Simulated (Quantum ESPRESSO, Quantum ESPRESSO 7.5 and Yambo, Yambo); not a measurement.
**WS2 (2H monolayer): a self-consistent loop beyond G0W0, cycle by cycle**

Aim: iterate the self-energy on WS2 (2H monolayer) and follow the gap from cycle to cycle.

Program: Quantum ESPRESSO 7.5 and Yambo 5.3.0. Level of theory: PBE and many-body steps on it, plane waves. Results are calculated unless marked as measured.

**Experimental background.**

- Gap 2.058 eV: optical gap, A:1s exciton energy at zero field; optical transmission; 4 K; monolayer (exfoliated monolayer encapsulated in hBN) (“Revealing exciton masses and dielectric properties of monolayer semiconductors with high magnetic fields”, 2019, pmc:6744484).

- Gap 2.27 eV: quasiparticle gap, capped by bilayer graphene, n=1 energy plus inferred exciton binding energy; reflectance contrast spectroscopy with empirical scaling; 70 K; monolayer (exfoliated monolayer covered with bilayer graphene) on fused silica (“Coulomb engineering of the bandgap and excitons in two-dimensional materials”, 2017, pmc:5418602).

- Gap 2.72 eV: quasiparticle gap from STS in WS2 area away from isolated Mo atoms; STS; 87 K; monolayer on graphite (“Microscopic basis for the band engineering of Mo1−xWxS2-based heterojunction”, 2015, pmc:4595798).

- Gap 2.14 eV: transport (quasiparticle) gap of monolayer from electron and hole threshold voltage difference; ionic liquid gated FET transport; 240 K; monolayer (exfoliated monolayer on SiO2/Si covered by DEME-TFSI ionic liquid) (“Mono- and Bilayer WS2 Light-Emitting Transistors”, 2014, arxiv:1403.7551).

- Gap 2 eV: optical gap from strongest PL peak (620.9 nm); photoluminescence, 532 nm excitation; monolayer on SiO2/Si (“Preparation and Research of Monolayer WS2 FETs Encapsulated by h-BN Material”, 2021, pmc:8464811).

This is a selection; 30 further reports are not listed.

Most raw output is cut from this account.

## Step 1: The starting structure

The cell holds 3 atoms: 1 W and 2 S. Cell: a = 3.187 Å, b = 3.187 Å, c = 16.000 Å, α = 90.0°, β = 90.0°, γ = 120.0°. Vacuum lies along c.

The structure was relaxed with PBE. The runs that relaxed it are not among those shown. Spin-orbit coupling is left out unless a step names it.

## Step 2: Empty states on the mesh, 9×9×1 mesh, 79 bands

This step: Quantum ESPRESSO 7.5; DFT, PBE, plane waves, norm-conserving pseudopotentials.

The sums over transitions need many empty states on a uniform mesh; this step solves for them.

Contents of pw.in:

```
&control
  calculation = 'nscf'
  prefix = 'x'
  outdir = 'o'
  pseudo_dir = 'pseudo'
/
&system
  ibrav = 0
  nat = 3
  ntyp = 2
  ecutwfc = 62.0
  nbnd = 79
  force_symmorphic = .true.
/
&electrons
  conv_thr = 1e-9
  electron_maxstep = 80
  diago_full_acc = .true.
  diago_thr_init = 5e-6
/
ATOMIC_SPECIES
  W 183.84 W.upf
  S 32.06 S.upf
CELL_PARAMETERS angstrom
  3.1869316789 -0.0000000002 0.0000000000
  -1.5934658393 2.7599637942 0.0000000000
  0.0000000000 0.0000000000 16.0000000000
ATOMIC_POSITIONS crystal
  W 0.3333333333 0.6666666667 0.5000000000
  S 0.6666666667 0.3333333333 0.5982131476
  S 0.6666666667 0.3333333333 0.4017868524
K_POINTS automatic
  9 9 1 0 0 0
```

Started as:

```
> OMP_NUM_THREADS=1 mpirun -n 8 pw.x -nk 4 -in pw.in > pw.out
```

The job ended after 6.5 s (8 MPI ranks of AMD EPYC 7B13 (Zen 3), shared host; peak memory 0.68 GiB; 51 s of CPU time).

This step gave:

```
gap                                                           : 1.811 eV
k of the valence top                                          : 0.3333, 0.3333, 0
k of the conduction bottom                                    : 0.3333, 0.3333, 0
least direct gap                                              : 1.811 eV
k points computed                                             : 12
lowest point of the top converged band, above the valence top : 32.10 eV
```

On this mesh the gap is 1.811 eV.

The density comes from a self-consistent run that is not shown.

## Step 3: Conversion and set-up

This step: Yambo 5.3.0; conversion and set-up on PBE, plane waves, norm-conserving pseudopotentials.

The states are converted to the many-body program's format and the q mesh is built.

Started as:

```
> (cd o/x.save; p2y > p2y.log; mv SAVE ../..); yambo > setup.log
```

## Step 4: G0W0

Now the one-shot GW correction: screening in the RPA, then the self-energy of the levels asked for.

This step: G0W0 on PBE, plane waves, norm-conserving pseudopotentials.

Contents of gw1.in:

```
HF_and_locXC
gw0
dyson
ppa
em1d
rim_cut
rim_w
RandQpts= 3000000
RandGvec= 100 RL
CUTGeo= "slab z"
RandGvecW= 9 RL
EXXRLvcs= 62 Ry
VXCRLvcs= 248 Ry
Chimod= "HARTREE"
% BndsRnXp
 1 | 79 |
%
NGsBlkXp= 8 Ry
% LongDrXp
 1 | 1 | 0 |
%
% GbndRnge
 1 | 79 |
%
DysSolver= "n"
ExtendOut
PPAPntXp= 27.21138 eV
% QPkrange
 1 | 12 | 7 | 18 |
%
```

Started as:

```
> OMP_NUM_THREADS=1 mpirun -n 8 yambo -F gw1.in -J gw1 -C gw1 > gw1.log
```

This step gave:

```yaml
g0w0_gap_on_the_mesh: 2.878 eV
starting_gap_on_the_mesh: 1.811 eV
k_of_the_valence_top: 0.3333, 0.3333, 0
k_of_the_conduction_bottom: 0.3333, 0.3333, 0
least_direct_g0w0_gap_on_the_computed_points: 2.878 eV
z_at_the_valence_top: 0.7683
z_at_the_conduction_bottom: 0.7688
```

The gap on the mesh goes from 1.81 eV to 2.88 eV, a correction of +1.07 eV.

## Step 5: evGW0, cycle 1

This step: evGW0 on PBE, plane waves, norm-conserving pseudopotentials.

gw2.in, as its differences from gw1.in of step 4:

```diff
@@ -30 +30,2 @@
 %
+GfnQPdb= "E < ./gw1/ndb.QP"
```

Started as:

```
> OMP_NUM_THREADS=1 mpirun -n 8 yambo -F gw2.in -J gw2,gw1_W -C gw2 > gw2.log
```

Numbers from this step:

| Quantity | Value |
| --- | --- |
| quasiparticle gap on the mesh | 3.008 eV |
| gap of the density functional on the mesh | 1.811 eV |
| k of the valence top | 0.3333, 0.3333, 0 |
| k of the conduction bottom | 0.3333, 0.3333, 0 |
| least direct quasiparticle gap on the computed points | 3.008 eV |
| Z at the valence top | 0.7729 |
| Z at the conduction bottom | 0.7866 |

Against G0W0 in Yambo (9×9×1 mesh, 79 bands, screening to 108.8 eV, Godby-Needs plasmon pole), the gap moves by +0.130 eV.

The program's own table gives 3.232 eV, which is too large where the input levels are shifted: this version takes Σc at the unshifted level E₀, yet steps from the shifted one. The value above is the Newton step from E₀, E₀ + Z(Σc + Σx − Vxc), rebuilt from the printed columns.

## Step 6: evGW0, cycle 2

The corrected levels of the last cycle go back in.

gw3.in, as its differences from gw2.in of step 5:

```diff
@@ -30,2 +30,2 @@
 %
-GfnQPdb= "E < ./gw1/ndb.QP"
+GfnQPdb= "E < ./gw2_fix/ndb.QP"
```

Started as:

```
> OMP_NUM_THREADS=1 mpirun -n 8 yambo -F gw3.in -J gw3,gw1_W -C gw3 > gw3.log
```

This step gave:

* quasiparticle gap on the mesh: 3.024 eV
* gap of the density functional on the mesh: 1.811 eV
* k of the valence top: 0.3333, 0.3333, 0
* k of the conduction bottom: 0.3333, 0.3333, 0
* least direct quasiparticle gap on the computed points: 3.024 eV

Against the cycle before, the gap moves by +0.016 eV.

The program's own table gives 3.268 eV, which is too large where the input levels are shifted: this version takes Σc at the unshifted level E₀, yet steps from the shifted one. The value above is the Newton step from E₀, E₀ + Z(Σc + Σx − Vxc), rebuilt from the printed columns.

## Step 7: The runs together

| run | mesh | bands | screening cutoff (eV) | DFT gap (eV) | gap on the mesh (eV) | direct (eV) |
| --- | --- | --- | --- | --- | --- | --- |
| G0W0 | 9×9×1 | 79 | 108.8 | 1.811 | 2.878 | 2.878 |
| evGW0, cycle 1 | 9×9×1 | 79 | 108.8 | 1.811 | 3.008 | 3.008 |
| evGW0, cycle 2 | 9×9×1 | 79 | 108.8 | 1.811 | 3.024 | 3.024 |

## Step 8: Summary of results

```yaml
g0w0: 2.878 eV
evgw0_cycle_1: 3.008 eV
evgw0_cycle_2: 3.024 eV
known_limits: not at the basis limit; no spin-orbit coupling
```

What this shows: evGW0 ends at 3.02 eV, +0.15 eV from G0W0, after 2 cycles; the last moved the gap by 0.016 eV. Against experiment, by evGW0, cycle 2: the direct gap of 3.02 eV lies +0.97 eV from the measured 2.058 eV (exciton, 4 K, encapsulated, 2019); the gap of 3.02 eV lies +0.75 eV from the measured 2.27 eV (electronic, 70 K, on fused silica, 2017); the gap of 3.02 eV lies +0.30 eV from the measured 2.72 eV (electronic, 87 K, on graphite, 2015); the gap of 3.02 eV lies +0.88 eV from the measured 2.14 eV (transport, 240 K, 2014); the direct gap of 3.02 eV lies +1.02 eV from the measured 2 eV (exciton, on SiO2/Si, 2021). An exciton line or allowed optical edge lies below the quasiparticle gap by the binding energy; a forbidden edge can push the onset above it. The computed sheet is free-standing; a substrate or cover screens it further and lowers both gap and binding, while the exciton line moves little. These are gaps on the mesh, at modest bands and cutoff. The calculation has static nuclei and no excitons; a measured gap holds zero-point and thermal motion, which mostly lowers it. With atoms this heavy the missing spin-orbit coupling can matter too. Bands and cutoff are finite, so the gap is not at the basis limit. The miss can reach some tenths of an eV and take either sign; the mesh is an error of its own.

[Paths, hosts, dates, memory and timing lines, banners, echoed tables and standing remarks are left out of the program output.]

[Logs are printed without paths, hosts, clocks, repeated set-up lines and the standing remarks that a program may print on its own settings, such as how far it seeks lower states.]

[Runs of the session that timed out or met a known fault of the program may be left out.]

[Hosts, paths, dates, database ids (printed as entryN), source tags and the programs' standing remarks are cut or masked in the printed files.]
